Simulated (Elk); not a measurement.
# Does MnAu4 carry moments in Elk?

Aim: find out whether MnAu4 carries moments when they start parallel, and what they gain.

Calculated with Elk 11.2.3 (patched build); PBE; all-electron APW+lo, Dirac cores, scalar-relativistic bands.

### 1. The starting structure

Symmetry: I4/m, No. 87, tetragonal system. Conventional cell: a = 6.531 Å, b = 6.531 Å, c = 4.002 Å, α = 90.00°, β = 90.00°, γ = 90.00°. Nearest to Mn lie 12 Au at 2.86 to 2.93 Å. Nearest to Au lie 9 Au at 2.85 to 2.98 Å and 3 Mn at 2.86 to 2.93 Å. Farther neighbours are not listed.

The cell comes from a database of computed structures and need not be the stable phase.

### 2. Start 1: ferro +

Parallel moments need no larger cell; this start tests for a ferromagnetic state only.

The last three numbers of an atom's line are a seed field in its sphere. It points against the wanted moment and shrinks by the factor reducebf each loop.

elk.in

```
tasks
  0
  33
  73

xctype
  20

rgkmax
  7.0

nempty
  8

swidth
  0.001837

reducebf
  0.5

epsengy
  1e-05

maxscl
  100

lmaxi
  3

spinpol
  .true.

sppath
  './'

avec
  -6.17047858567 6.17047858567 3.78145286432
  6.17047858567 -6.17047858567 3.78145286432
  6.17047858567 6.17047858567 -3.78145286432

atoms
  2
  'Mn.in'
  1
  0.0000000000 0.0000000000 0.0000000000   0.000000 0.000000 -0.175000
  'Au.in'
  4
  0.6015449600 0.7953882600 0.3969332300   0.000000 0.000000 0.000000
  0.7953882600 0.3984550400 0.1938433000   0.000000 0.000000 0.000000
  0.2046117400 0.6015449600 0.8061567000   0.000000 0.000000 0.000000
  0.3984550400 0.2046117400 0.6030667700   0.000000 0.000000 0.000000

ngridk
  10 10 10

plot3d
  0 0 0
  1 0 0
  0 1 0
  0 0 1
  26 26 26
```

Command:

```console
$ OMP_NUM_THREADS=4 elk
```

Numbers of over 12 decimals in the logs are rounded to 6 here.

What it wrote:

```text
Warning(init1): few empty states an atom for a second variation :    8.000000000
 they are its basis, with spin, DFT+U, afieldc (12 by default), in Hartree-Fock and RDMFT; 30 and more for pressures
Warning(gndstate): core states of species 2 leak from the muffin-tin :   0.2013571469E-03

--- INFO.OUT ---
┌─────────────────────────┐
│ Elk code version 11.2.3 │
└─────────────────────────┘

All units are atomic (Hartree, Bohr, etc.)

┌─────────────────────────────────────────────────┐
│ Ground-state run starting from atomic densities │
└─────────────────────────────────────────────────┘

Lattice vectors :
  -6.170478586       6.170478586       3.781452864
   6.170478586      -6.170478586       3.781452864
   6.170478586       6.170478586      -3.781452864

Reciprocal lattice vectors :
  0.7214938067E-17  0.5091327374      0.8307898489
  0.5091327374      0.7214938067E-17  0.8307898489
  0.5091327374      0.5091327374     -0.2726270910E-17

Unit cell volume      :    575.9123365
Brillouin zone volume :   0.4307082827

Muffin-tin inner radius fraction :   0.1000000000E-01

Nuclei treated as point charges

Species : 1 (Mn)
 parameters loaded from : Mn.in
 name : manganese
 nuclear charge    :   -25.00000000
 electronic charge :    25.00000000
 atomic mass :    100145.9370
 muffin-tin radius :    2.400000000
 number of radial points in muffin-tin :    993
 inner part over the whole radius :   0.9953723401E-02
 number on inner part of muffin-tin    :    700
 approximate nuclear radius :   0.7074591925E-04
 number of mesh points to nuclear radius :    330
 atomic positions (lattice), magnetic fields (Cartesian) :
  1 :   0.00000000  0.00000000  0.00000000    0.00000000  0.00000000 -0.17500000

Species : 2 (Au)
 parameters loaded from : Au.in
 name : gold
 nuclear charge    :   -79.00000000
 electronic charge :    79.00000000
 atomic mass :    359048.0562
 muffin-tin radius :    2.666673100
 number of radial points in muffin-tin :   1393
 inner part over the whole radius :   0.9949535522E-02
 number on inner part of muffin-tin    :    999
 approximate nuclear radius :   0.1033733540E-03
 number of mesh points to nuclear radius :    525
 atomic positions (lattice), magnetic fields (Cartesian) :
  1 :  -0.39845504 -0.20461174  0.39693323    0.00000000  0.00000000  0.00000000
  2 :  -0.20461174  0.39845504  0.19384330    0.00000000  0.00000000  0.00000000
  3 :   0.20461174 -0.39845504 -0.19384330    0.00000000  0.00000000  0.00000000
  4 :   0.39845504  0.20461174 -0.39693323    0.00000000  0.00000000  0.00000000

Total number of atoms per unit cell :    5
Total muffin-tin volume :    375.6356295
 ratio of muffin-tin to unit cell volume :   0.6522444576

Spin treatment :
 spin-polarised
 global magnetic field (Cartesian) :    0.000000000       0.000000000       0.000000000
 collinear magnetisation in z-direction

Number of Bravais lattice symmetries :   16
Number of crystal symmetries         :    8
Crystal has inversion symmetry
Real symmetric eigensolver will be used

k-point grid :     10    10    10
k-point offset :    0.000000000       0.000000000       0.000000000
k-point set is reduced with full crystal symmetry group
Total number of k-points :      144

Muffin-tin radius times maximum |G+k| :    7.000000000
 using average radius
Maximum |G+k| for APW functions       :    2.678566153
Maximum (1/2)|G+k|²                   :    3.587358318
Maximum |G| for potential and density :    12.00000000
Constant for pseudocharge density :    8
 order of it for each species :   15  15
 order of it for pair densities of each species (exact exchange by exxq0 0: 15) :    7  10
Radial integration step length :    1

G-vector grid sizes :     40    40    40
Number of G-vectors :    16819

Maximum angular momentum used for
 APW functions            :    8
 outer part of muffin-tin :    6
 inner part of muffin-tin :    3

Total nuclear charge    :   -341.0000000
Total core charge       :    202.0000000
Total valence charge    :    139.0000000
Total excess charge     :    0.000000000
Total electronic charge :    341.0000000

Effective Wigner radius, rₛ :   0.7387618572

Number of empty states         :     40
Total number of valence states :    220
Total number of core states    :    202

Third-order local-orbitals added for an l without core states : T
Total number of local-orbitals :    175

Exchange-correlation functional :     20     0     0
 Perdew-Burke-Ernzerhof, Phys. Rev. Lett. 77, 3865 (1996)
 gradient requirement :    1
 generalised gradient approximation (GGA)

Smearing type :    3
 Fermi-Dirac
Smearing width :   0.1837000000E-02
Effective electronic temperature (K) :    580.0787206

Mixing type :    3
 Broyden mixing, J. Phys. A: Math. Gen. 17, L317 (1984)

Kohn-Sham potential initialised from atomic data

┌──────────────────────────────┐
│ Self-consistent loop started │
└──────────────────────────────┘

┌─────────────────┐
│ Loop number : 1 │
└─────────────────┘

Energies :
 Fermi                       :     0.122290
 sum of occupied eigenvalues :     -47573.128434602
 electron kinetic            :      88691.892438141
 core electron kinetic       :      85069.934162753
 Coulomb                     :     -164527.86216622
 Coulomb potential           :     -134363.51791100
 nuclear-nuclear             :     -7239.6666776736
 electron-nuclear            :     -180394.72313416
 Hartree                     :      23106.527645620
 Madelung                    :     -97346.103210716
 xc potential                :     -1901.4078678995
 xc effective B-field        :    -0.73076762091608E-01
 external B-field            :      0.000000
 exchange                    :     -1492.3671958190
 correlation                 :     -20.596594473172
 electron entropic           :    -0.19216447589181E-02
 total energy                :     -77348.935440012
 (external B-field energy excluded from total)

Density of states at Fermi energy :    173.1747524
 (states/Hartree/unit cell)

Estimated indirect band gap :   0.1268226283E-04
 from k-point 102 to k-point 35
Estimated direct band gap   :   0.7253940261E-03
 at k-point 51

Charges :
 core                        :    202.0000000
 valence                     :    139.0000000
 interstitial                :    6.246930339
 muffin-tins (core leakage)
  species : 1 (Mn)
   atom 1                    :    25.77876264     ( -0.2246776525E-06)
  species : 2 (Au)
   atom 1                    :    77.24357675     (  0.2220388454E-03)
   atom 2                    :    77.24357675     (  0.2220388454E-03)
   atom 3                    :    77.24357675     (  0.2220388454E-03)
   atom 4                    :    77.24357675     (  0.2220388454E-03)
[...]
atom 1                    :    1.973407560
  species : 2 (Au)
   atom 1                    :   0.1186885467
   atom 2                    :   0.1186885467
   atom 3                    :   0.1186885467
   atom 4                    :   0.1186885467
 total in muffin-tins        :    2.448161747
 total moment                :    2.402291234

┌─────────────────┐
│ Loop number : 2 │
└─────────────────┘

Energies :
 Fermi                       :     0.128143
 sum of occupied eigenvalues :     -47573.812254120
 electron kinetic            :      88691.847097247
 core electron kinetic       :      85068.501875030
 Coulomb                     :     -164530.42213246
 Coulomb potential           :     -134355.08806612
 nuclear-nuclear             :     -7239.6666776736
 electron-nuclear            :     -180408.48464887
 Hartree                     :      23117.729194080
 Madelung                    :     -97352.878099402
 xc potential                :     -1910.4588993407
 xc effective B-field        :    -0.99528535109829E-01
 external B-field            :      0.000000
 exchange                    :     -1492.3658854330
 correlation                 :     -20.596407344393
 electron entropic           :    -0.15690938503796E-02
 total energy                :     -77351.538897085
 (external B-field energy excluded from total)

Density of states at Fermi energy :    141.1369479
 (states/Hartree/unit cell)

Estimated indirect band gap :   0.8902767631E-04
 from k-point 116 to k-point 57
Estimated direct band gap   :   0.8567156976E-03
 at k-point 126

Charges :
 core                        :    202.0000000
 valence                     :    139.0000000
 interstitial                :    6.241702818
 muffin-tins (core leakage)
  species : 1 (Mn)
   atom 1                    :    25.35198849     ( -0.2246773771E-06)
  species : 2 (Au)
   atom 1                    :    77.35157717     (  0.2211424760E-03)
   atom 2                    :    77.35157717     (  0.2211424760E-03)
   atom 3                    :    77.35157717     (  0.2211424760E-03)
   atom 4                    :    77.35157717     (  0.2211424760E-03)
 total in muffin-tins        :    334.7582972
 total calculated charge     :    340.9967848
 total charge                :    341.0000000
 error                       :   0.3215172508E-02

Moments :
 interstitial                :  -0.3121717640E-01
 muffin-tins
  species : 1 (Mn)
   atom 1                    :    2.322289281
  species : 2 (Au)
   atom 1                    :   0.1051830760
   atom 2                    :   0.1051830760
   atom 3                    :   0.1051830760
   atom 4                    :   0.1051830760
 total in muffin-tins        :    2.743021585
 total moment                :    2.711804408

RMS change in Kohn-Sham potential (target) :    2.688793921     (  0.1000000000E-05)
Absolute change in total energy (target)   :    2.603457073     (  0.1000000000E-04)

[... loops 3 to 20 left out ...]

┌──────────────────┐
│ Loop number : 21 │
└──────────────────┘

Energies :
 Fermi                       :     0.295470
 sum of occupied eigenvalues :     -47543.689555874
 electron kinetic            :      88724.580156468
 core electron kinetic       :      85070.797805862
 Coulomb                     :     -164560.42090773
 Coulomb potential           :     -134286.82546592
 nuclear-nuclear             :     -7239.6666776736
 electron-nuclear            :     -180538.53982894
 Hartree                     :      23217.785598883
 Madelung                    :     -97417.008174766
 xc potential                :     -1981.1460064964
 xc effective B-field        :    -0.298240
 external B-field            :      0.000000
 exchange                    :     -1493.8577410802
 correlation                 :     -20.594263685774
 electron entropic           :    -0.47570178668986E-03
 total energy                :     -77350.293231726
 (external B-field energy excluded from total)

Density of states at Fermi energy :    42.46036474
 (states/Hartree/unit cell)

Estimated indirect band gap :   0.3210512106E-03
 from k-point 101 to k-point 32
Estimated direct band gap   :   0.3619828838E-02
 at k-point 8

Charges :
 core                        :    202.0000000
 valence                     :    139.0000000
 interstitial                :    5.621525415
 muffin-tins (core leakage)
  species : 1 (Mn)
   atom 1                    :    23.54970261     ( -0.2246774393E-06)
  species : 2 (Au)
   atom 1                    :    77.95719299     (  0.2013571483E-03)
   atom 2                    :    77.95719299     (  0.2013571483E-03)
   atom 3                    :    77.95719299     (  0.2013571483E-03)
   atom 4                    :    77.95719299     (  0.2013571483E-03)
 total in muffin-tins        :    335.3784746
 total calculated charge     :    340.9969567
 total charge                :    341.0000000
 error                       :   0.3043287815E-02

Moments :
 interstitial                :   0.1123911362
 muffin-tins
  species : 1 (Mn)
   atom 1                    :    3.984359178
  species : 2 (Au)
   atom 1                    :   0.1509999017E-01
   atom 2                    :   0.1509999017E-01
   atom 3                    :   0.1509999017E-01
   atom 4                    :   0.1509999017E-01
 total in muffin-tins        :    4.044759139
 total moment                :    4.157150275

RMS change in Kohn-Sham potential (target) :   0.2980632558E-07 (  0.1000000000E-05)
Absolute change in total energy (target)   :   0.6272137398E-05 (  0.1000000000E-04)

Convergence targets achieved

┌──────────────────┐
│ Loop number : 22 │
└──────────────────┘

Energies :
 Fermi                       :     0.295470
 sum of occupied eigenvalues :     -47543.689552015
 electron kinetic            :      88724.580159876
 core electron kinetic       :      85070.797807690
 Coulomb                     :     -164560.42090723
 Coulomb potential           :     -134286.82546779
 nuclear-nuclear             :     -7239.6666776736
 electron-nuclear            :     -180538.53982588
 Hartree                     :      23217.785596322
 Madelung                    :     -97417.008173341
 xc potential                :     -1981.1460041857
 xc effective B-field        :    -0.298240
 external B-field            :      0.000000
 exchange                    :     -1493.8577411051
 correlation                 :     -20.594263686153
 electron entropic           :    -0.47570170865969E-03
 total energy                :     -77350.293227850
 (external B-field energy excluded from total)

Density of states at Fermi energy :    42.46035659
 (states/Hartree/unit cell)

Estimated indirect band gap :   0.3210422235E-03
 from k-point 101 to k-point 32
Estimated direct band gap   :   0.3619840948E-02
 at k-point 8

Charges :
 core                        :    202.0000000
 valence                     :    139.0000000
 interstitial                :    5.621525443
 muffin-tins (core leakage)
  species : 1 (Mn)
   atom 1                    :    23.54970271     ( -0.2246772688E-06)
  species : 2 (Au)
   atom 1                    :    77.95719296     (  0.2013571469E-03)
   atom 2                    :    77.95719296     (  0.2013571469E-03)
   atom 3                    :    77.95719296     (  0.2013571469E-03)
   atom 4                    :    77.95719296     (  0.2013571469E-03)
 total in muffin-tins        :    335.3784746
 total calculated charge     :    340.9969567
 total charge                :    341.0000000
 error                       :   0.3043287746E-02

Moments :
 interstitial                :   0.1123910628
 muffin-tins
  species : 1 (Mn)
   atom 1                    :    3.984359209
  species : 2 (Au)
   atom 1                    :   0.1510000939E-01
   atom 2                    :   0.1510000939E-01
   atom 3                    :   0.1510000939E-01
   atom 4                    :   0.1510000939E-01
 total in muffin-tins        :    4.044759247
 total moment                :    4.157150310

┌──────────────────────────────┐
│ Self-consistent loop stopped │
└──────────────────────────────┘

Warning : core states of species 2 leak from the muffin-tin :   0.2013571469E-03

Wrote STATE.OUT
```

It took 36 min on 4 threads of Arm Neoverse V1, shared host; peak memory 1.1 GiB.

Spin moment in the muffin-tin sphere by atom:

| atom | spin moment in the muffin-tin sphere (μB) |
| --- | --- |
| Mn1 | 3.98 |
| Au2 | 0.02 |
| Au3 | 0.02 |
| Au4 | 0.02 |
| Au5 | 0.02 |

This step gave:

```yaml
density_of_states_at_the_fermi_level: 1.560 states/eV/cell
moment_between_the_spheres: 0.1124 μB
magnetization: 4.157 μB
final_state: ferromagnetic
```

After 22 cycles the largest moment stands at 3.98 μB.

(Part 1 of 2 ends here.)

[Logs and program files are shortened in this print: banners, set-up blocks, solver, clock and traceback lines can be left out without a mark of their own.]

[Logs are printed without paths, hosts, clocks, repeated set-up lines and the standing remarks that a program may print on its own settings, such as how far it seeks lower states.]

[Hosts, paths, dates, database ids (printed as entryN), source tags and the programs' standing remarks are cut or masked in the printed files.]

[Where a cell is said to come from a database of computed structures, the database is the Materials Project.]
